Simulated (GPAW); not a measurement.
**Cost against accuracy in the optics of PbI2**

Settings are changed, step by step, from a base run on PbI2.

Calculated with GPAW 26.7.0; DFT, PBE, plane-wave PAW (GPAW data sets), scalar-relativistic, RPA, optical limit.

Report form: the programs' logs are mostly left out.

## 1. Starting point

Symmetry: P-3m1, No. 164, trigonal system. The conventional cell has a = 4.555 Å, b = 4.555 Å, c = 6.977 Å, α = 90.00°, β = 90.00°, γ = 120.00°. Nearest to Pb lie 6 I at 3.21 Å. Nearest to I lie 3 Pb at 3.21 Å. Farther neighbours and most contacts between anions are not listed.

As a file:

```xyz
3
Lattice="4.5550 0.0000 0.0000 -2.2775 3.9447 0.0000 0.0000 0.0000 6.9770" Properties=species:S:1:pos:R:3 pbc="T T T"
Pb    0.0000    0.0000    0.0000
I     2.2775    1.3149    5.1281
I     0.0000    2.6298    1.8489
```

## 2. Dielectric function, RPA

Local fields let the induced charge screen the field inside the cell, which as a rule lowers ε, most along directions where the density is uneven.

The input, df.py:

```python
from gpaw.response.df import DielectricFunction

df = DielectricFunction('full.gpw', frequencies={'type': 'nonlinear', 'domega0': 0.03, 'omega2': 8},
                        ecut=50,
                        eta=0.15,
                        nbands=103,
                        txt='df.txt')
for direction in ['x', 'z']:
    df.get_dielectric_function(xc='RPA', direction=direction, filename=f'df_{direction}.csv')
```

On the command line:

```sh
OMP_NUM_THREADS=1 python df.py
```

It took 59 s on 1 thread of Arm Neoverse V1, shared host; peak memory 0.49 GiB.

This step gave:

| Property | Result |
| --- | --- |
| electronic dielectric constant ε∞, mean over x, y and z (by symmetry where fewer were run) | 5.713 |
| main peak of Im epsilon, first axis | 4.226 eV |

Values under the direct gap are tails of Lorentzian lines. Im ε against photon energy; read off at these points:

```tsv
photon energy (eV)	E ∥ x	E ∥ z
0.000	0	0
0.250	0.0210	0.00984
0.500	0.0432	0.0201
0.750	0.0676	0.0313
1.000	0.0961	0.0440
1.250	0.131	0.0593
1.500	0.176	0.0789
1.750	0.238	0.106
2.000	0.330	0.155
2.250	0.487	0.272
2.500	0.842	0.396
2.750	1.63	0.692
3.000	3.35	0.891
3.250	6.98	1.76
3.500	10.8	2.63
3.750	11.6	3.86
4.000	13.3	4.60
4.250	13.8	5.39
4.500	11.2	5.19
4.750	8.59	5.07
4.934	6.38	5.60
5.000	5.97	5.44
5.250	5.46	4.44
5.500	3.71	4.50
5.750	2.89	4.15
6.000	2.21	4.38
6.250	1.73	5.36
6.441	1.68	6.86
6.500	1.74	6.81
6.750	1.53	5.78
7.000	1.37	3.45
7.250	1.66	2.36
7.500	2.46	2.29
7.750	2.98	3.11
7.788	3.01	3.20
8.000	2.79	3.66
8.250	2.27	3.31
8.500	2.10	2.96
8.750	2.12	3.12
9.000	2.00	2.96
9.250	1.84	2.48
9.500	1.81	2.45
9.750	1.59	2.27
10.000	1.62	2.04
10.250	1.65	2.07
10.500	1.56	1.96
10.750	1.50	1.83
11.000	1.52	1.79
11.250	1.54	1.59
11.500	1.48	1.46
11.750	1.70	1.36
12.000	1.78	1.50
12.250	1.42	1.81
12.500	1.16	1.50
12.750	0.967	1.11
13.000	0.861	0.945
13.250	0.748	0.786
13.500	0.648	0.697
13.750	0.608	0.645
```

The Im ε (E ∥ x) has its highest peak at 4.24 eV. 

## 3. Scissors of 0.4 eV

A scissors shift moves all empty bands up rigidly, as a cheap stand-in for the quasiparticle correction.

Changes to df.py since step 2:

```diff
@@ -6,2 +6,3 @@
                         nbands=103,
+                        eshift=0.4,
                         txt='df.txt')
```

On the command line:

```sh
OMP_NUM_THREADS=1 python df.py
```

The job ended after 58 s (1 thread; peak memory 0.49 GiB).

This step gave:

| Item | Value |
| --- | --- |
| electronic dielectric constant ε∞, mean over x, y and z (by symmetry where fewer were run) | 5.376 |
| main peak of Im epsilon, first axis | 4.628 eV |

The runs together, line E ∥ x. The Im ε, E ∥ x by photon energy; read off at these points:

```tsv
photon energy (eV)	base run	scissors of 0.4 eV
0.00	0	0
0.50	0.0432	0.0322
1.00	0.0961	0.0701
1.50	0.176	0.122
2.00	0.330	0.209
2.50	0.842	0.391
3.00	3.35	1.12
3.50	10.8	4.67
4.00	13.3	11.5
4.24	13.8	12.1
4.50	11.2	13.7
4.61	9.95	13.8
5.00	5.97	10.1
5.50	3.71	5.78
6.00	2.21	3.29
6.50	1.74	1.97
7.00	1.37	1.73
7.50	2.46	1.42
7.79	3.01	2.03
8.00	2.79	2.77
8.50	2.10	2.63
9.00	2.00	2.10
9.50	1.81	1.90
10.00	1.62	1.72
10.50	1.56	1.66
11.00	1.52	1.55
11.50	1.48	1.55
12.00	1.78	1.57
12.50	1.16	1.68
13.00	0.861	1.10
13.50	0.648	0.824
```

ε∞ goes from 5.71 to 5.38 and the main peak goes from 4.23 to 4.63 eV, at about the same cost.

## 4. Scissors of 0.8 eV

The gap is opened by hand; the transitions move up and the static response falls.

Changes to df.py since step 3:

```diff
@@ -6,3 +6,3 @@
                         nbands=103,
-                        eshift=0.4,
+                        eshift=0.8,
                         txt='df.txt')
```

On the command line:

```sh
OMP_NUM_THREADS=1 python df.py
```

Elapsed: 58 s, on 1 thread; peak memory 0.49 GiB.

Read-outs, printed or worked out from the files:

```
electronic dielectric constant ε∞, mean over x, y and z (by symmetry where fewer were run) : 5.089
main peak of Im epsilon, first axis                                                        : 5.027 eV
```

The runs together, line E ∥ x. The Im ε, E ∥ x by photon energy; read off at these points:

```tsv
photon energy (eV)	base run	scissors of 0.8 eV
0.00	0	0
0.50	0.0432	0.0247
1.00	0.0961	0.0530
1.50	0.176	0.0898
2.00	0.330	0.145
2.50	0.842	0.241
3.00	3.35	0.462
3.50	10.8	1.46
4.00	13.3	6.22
4.24	13.8	9.92
4.50	11.2	11.5
5.00	5.97	13.8
5.50	3.71	9.24
6.00	2.21	5.74
6.50	1.74	3.01
7.00	1.37	1.83
7.50	2.46	1.61
7.79	3.01	1.38
8.00	2.79	1.58
8.50	2.10	2.95
9.00	2.00	2.41
9.50	1.81	2.12
10.00	1.62	1.87
10.50	1.56	1.64
11.00	1.52	1.68
11.50	1.48	1.53
12.00	1.78	1.57
12.50	1.16	1.68
13.00	0.861	1.52
13.50	0.648	1.03
```

ε∞ goes from 5.71 to 5.09 and the main peak goes from 4.23 to 5.03 eV, at about the same cost.

## 5. Scissors of 1.2 eV

Changes to df.py since step 4:

```diff
@@ -6,3 +6,3 @@
                         nbands=103,
-                        eshift=0.8,
+                        eshift=1.2,
                         txt='df.txt')
```

On the command line:

```sh
OMP_NUM_THREADS=1 python df.py
```

The job ended after 59 s (1 thread; peak memory 0.49 GiB).

Numbers from this step:

```
electronic dielectric constant ε∞, mean over x, y and z (by symmetry where fewer were run) : 4.842
main peak of Im epsilon, first axis                                                        : 5.425 eV
```

The runs together, line E ∥ x. Im ε, E ∥ x against photon energy; read off at these points:

```tsv
photon energy (eV)	base run	scissors of 1.2 eV
0.000	0	0
0.250	0.0210	0.00960
0.500	0.0432	0.0195
0.750	0.0676	0.0299
1.000	0.0961	0.0412
1.250	0.131	0.0539
1.500	0.176	0.0684
1.750	0.238	0.0854
2.000	0.330	0.106
2.250	0.487	0.132
2.500	0.842	0.165
2.750	1.63	0.211
3.000	3.35	0.275
3.250	6.98	0.375
3.500	10.8	0.554
3.750	11.6	0.988
4.000	13.3	1.85
4.250	13.8	3.99
4.500	11.2	7.78
4.750	8.59	11.4
5.000	5.97	11.9
5.250	5.46	13.6
5.416	4.22	13.9
5.500	3.71	13.8
5.750	2.89	10.7
6.000	2.21	8.00
6.250	1.73	5.89
6.500	1.74	5.18
6.750	1.53	3.53
7.000	1.37	2.84
7.250	1.66	2.10
7.500	2.46	1.68
7.750	2.98	1.77
7.788	3.01	1.75
8.000	2.79	1.48
8.250	2.27	1.39
8.500	2.10	1.79
8.750	2.12	2.65
9.000	2.00	3.03
9.250	1.84	2.74
9.500	1.81	2.21
9.750	1.59	2.13
10.000	1.62	2.16
10.250	1.65	1.96
10.500	1.56	1.86
10.750	1.50	1.80
11.000	1.52	1.61
11.250	1.54	1.65
11.500	1.48	1.65
11.750	1.70	1.58
12.000	1.78	1.53
12.250	1.42	1.55
12.500	1.16	1.54
12.750	0.967	1.53
13.000	0.861	1.77
13.250	0.748	1.78
13.500	0.648	1.40
13.750	0.608	1.16
```

ε∞ goes from 5.71 to 4.84 and the main peak goes from 4.23 to 5.42 eV, at about the same cost.

## 6. Scissors of 1.6 eV

Changes to df.py since step 5:

```diff
@@ -6,3 +6,3 @@
                         nbands=103,
-                        eshift=1.2,
+                        eshift=1.6,
                         txt='df.txt')
```

On the command line:

```sh
OMP_NUM_THREADS=1 python df.py
```

Run time: 59 s. Hardware: 1 thread; peak memory 0.49 GiB.

Read-outs, printed or worked out from the files:

- electronic dielectric constant ε∞, mean over x, y and z (by symmetry where fewer were run): 4.627
- main peak of Im epsilon, first axis: 5.824 eV

The runs together, line E ∥ x. The Im ε, E ∥ x by photon energy; read off at these points:

```tsv
photon energy (eV)	base run	scissors of 1.6 eV
0.000	0	0
0.250	0.0210	0.00773
0.500	0.0432	0.0156
0.750	0.0676	0.0239
1.000	0.0961	0.0328
1.250	0.131	0.0426
1.500	0.176	0.0535
1.750	0.238	0.0661
2.000	0.330	0.0809
2.250	0.487	0.0987
2.500	0.842	0.121
2.750	1.63	0.149
3.000	3.35	0.186
3.250	6.98	0.238
3.500	10.8	0.313
3.750	11.6	0.436
4.000	13.3	0.681
4.250	13.8	1.29
4.500	11.2	2.41
4.750	8.59	5.45
5.000	5.97	9.27
5.250	5.46	11.5
5.500	3.71	12.6
5.750	2.89	13.9
5.816	2.77	13.9
6.000	2.21	12.9
6.250	1.73	9.75
6.500	1.74	6.80
6.750	1.53	5.86
7.000	1.37	4.43
7.250	1.66	3.16
7.500	2.46	2.59
7.750	2.98	1.92
7.788	3.01	1.86
8.000	2.79	1.67
8.250	2.27	1.69
8.500	2.10	1.42
8.750	2.12	1.50
9.000	2.00	2.09
9.250	1.84	2.89
9.500	1.81	3.00
9.750	1.59	2.56
10.000	1.62	2.12
10.250	1.65	2.12
10.500	1.56	2.14
10.750	1.50	1.89
11.000	1.52	1.88
11.250	1.54	1.69
11.500	1.48	1.63
11.750	1.70	1.70
12.000	1.78	1.60
12.250	1.42	1.56
12.500	1.16	1.55
12.750	0.967	1.58
13.000	0.861	1.50
13.250	0.748	1.64
13.500	0.648	1.84
13.750	0.608	1.64
```

ε∞ goes from 5.71 to 4.63 and the main peak goes from 4.23 to 5.82 eV, at about the same cost.

## 7. Scissors of 2 eV

Changes to df.py since step 6:

```diff
@@ -6,3 +6,3 @@
                         nbands=103,
-                        eshift=1.6,
+                        eshift=2.0,
                         txt='df.txt')
```

On the command line:

```sh
OMP_NUM_THREADS=1 python df.py
```

The job ended after 59 s (1 thread; peak memory 0.49 GiB).

Numbers from this step:

- electronic dielectric constant ε∞, mean over x, y and z (by symmetry where fewer were run): 4.437
- main peak of Im epsilon, first axis: 6.228 eV

The runs together, line E ∥ x. The Im ε, E ∥ x by photon energy; read off at these points:

```tsv
photon energy (eV)	base run	scissors of 2 eV
0.000	0	0
0.250	0.0210	0.00632
0.500	0.0432	0.0128
0.750	0.0676	0.0195
1.000	0.0961	0.0266
1.250	0.131	0.0344
1.500	0.176	0.0429
1.750	0.238	0.0525
2.000	0.330	0.0636
2.250	0.487	0.0765
2.500	0.842	0.0920
2.750	1.63	0.111
3.000	3.35	0.135
3.250	6.98	0.166
3.500	10.8	0.208
3.750	11.6	0.267
4.000	13.3	0.358
4.250	13.8	0.514
4.500	11.2	0.870
4.750	8.59	1.66
5.000	5.97	3.39
5.250	5.46	7.04
5.500	3.71	10.9
5.750	2.89	11.7
6.000	2.21	13.4
6.250	1.73	13.9
6.500	1.74	11.4
6.750	1.53	8.73
7.000	1.37	6.10
7.250	1.66	5.57
7.500	2.46	3.80
7.750	2.98	2.95
7.788	3.01	2.89
8.000	2.79	2.26
8.250	2.27	1.77
8.500	2.10	1.76
8.750	2.12	1.55
9.000	2.00	1.39
9.250	1.84	1.69
9.500	1.81	2.48
9.750	1.59	3.02
10.000	1.62	2.84
10.250	1.65	2.32
10.500	1.56	2.14
10.750	1.50	2.16
11.000	1.52	2.04
11.250	1.54	1.88
11.500	1.48	1.85
11.750	1.70	1.63
12.000	1.78	1.66
12.250	1.42	1.69
12.500	1.16	1.60
12.750	0.967	1.54
13.000	0.861	1.56
13.250	0.748	1.58
13.500	0.648	1.52
13.750	0.608	1.74
```

ε∞ goes from 5.71 to 4.44 and the main peak goes from 4.23 to 6.23 eV, at about the same cost.

## 8. Cost and result

Times are for 1 thread of Arm Neoverse V1, shared host. The series side by side:

```tsv
no.	run	electronic dielectric constant ε∞, mean over x, y and z (by symmetry where fewer were run)	main peak of Im epsilon, first axis (eV)	time	memory (GiB)
1	dielectric function, RPA	5.713	4.226	59 s	0.49
2	scissors of 0.4 eV	5.376	4.628	58 s	0.49
3	scissors of 0.8 eV	5.089	5.027	58 s	0.49
4	scissors of 1.2 eV	4.842	5.425	59 s	0.49
5	scissors of 1.6 eV	4.627	5.824	59 s	0.49
6	scissors of 2 eV	4.437	6.228	59 s	0.49
```

## 9. Outcome

```json
{"electronic dielectric constant ε∞, mean over x, y and z (by symmetry where fewer were run) (RPA)": "5.71", "main peak of Im epsilon, first axis": "4.23 eV"}
```

In words: ε∞ moves most in “scissors of 2 eV” (-22 %), “scissors of 1.6 eV” (-19 %) and “scissors of 1.2 eV” (-15 %). Local fields change the static value along x from 7.27 to 6.26 (-14 %). Across the runs of step 8 the electronic dielectric constant ε∞, mean over x, y and z (by symmetry where fewer were run) runs from 4.44 (scissors of 2 eV) to 5.71 (dielectric function, RPA). Excitons and phonon-assisted transitions are missing; PBE gaps are as a rule too small, which pulls the onset down and ε∞ up, while the missing spin-orbit coupling works the other way with such heavy atoms. Spin-orbit coupling is left out although heavy atoms are present. The sum runs over mesh points, so small or evenly spaced maxima can still be ripples of the mesh.

[Machine, clock and banner lines and Python warnings are left out of the logs.]

[Logs are printed without paths, hosts, clocks, repeated set-up lines and the standing remarks that a program may print on its own settings, such as how far it seeks lower states.]

[Hosts, paths, dates, database ids (printed as entryN), source tags and the programs' standing remarks are cut or masked in the printed files.]
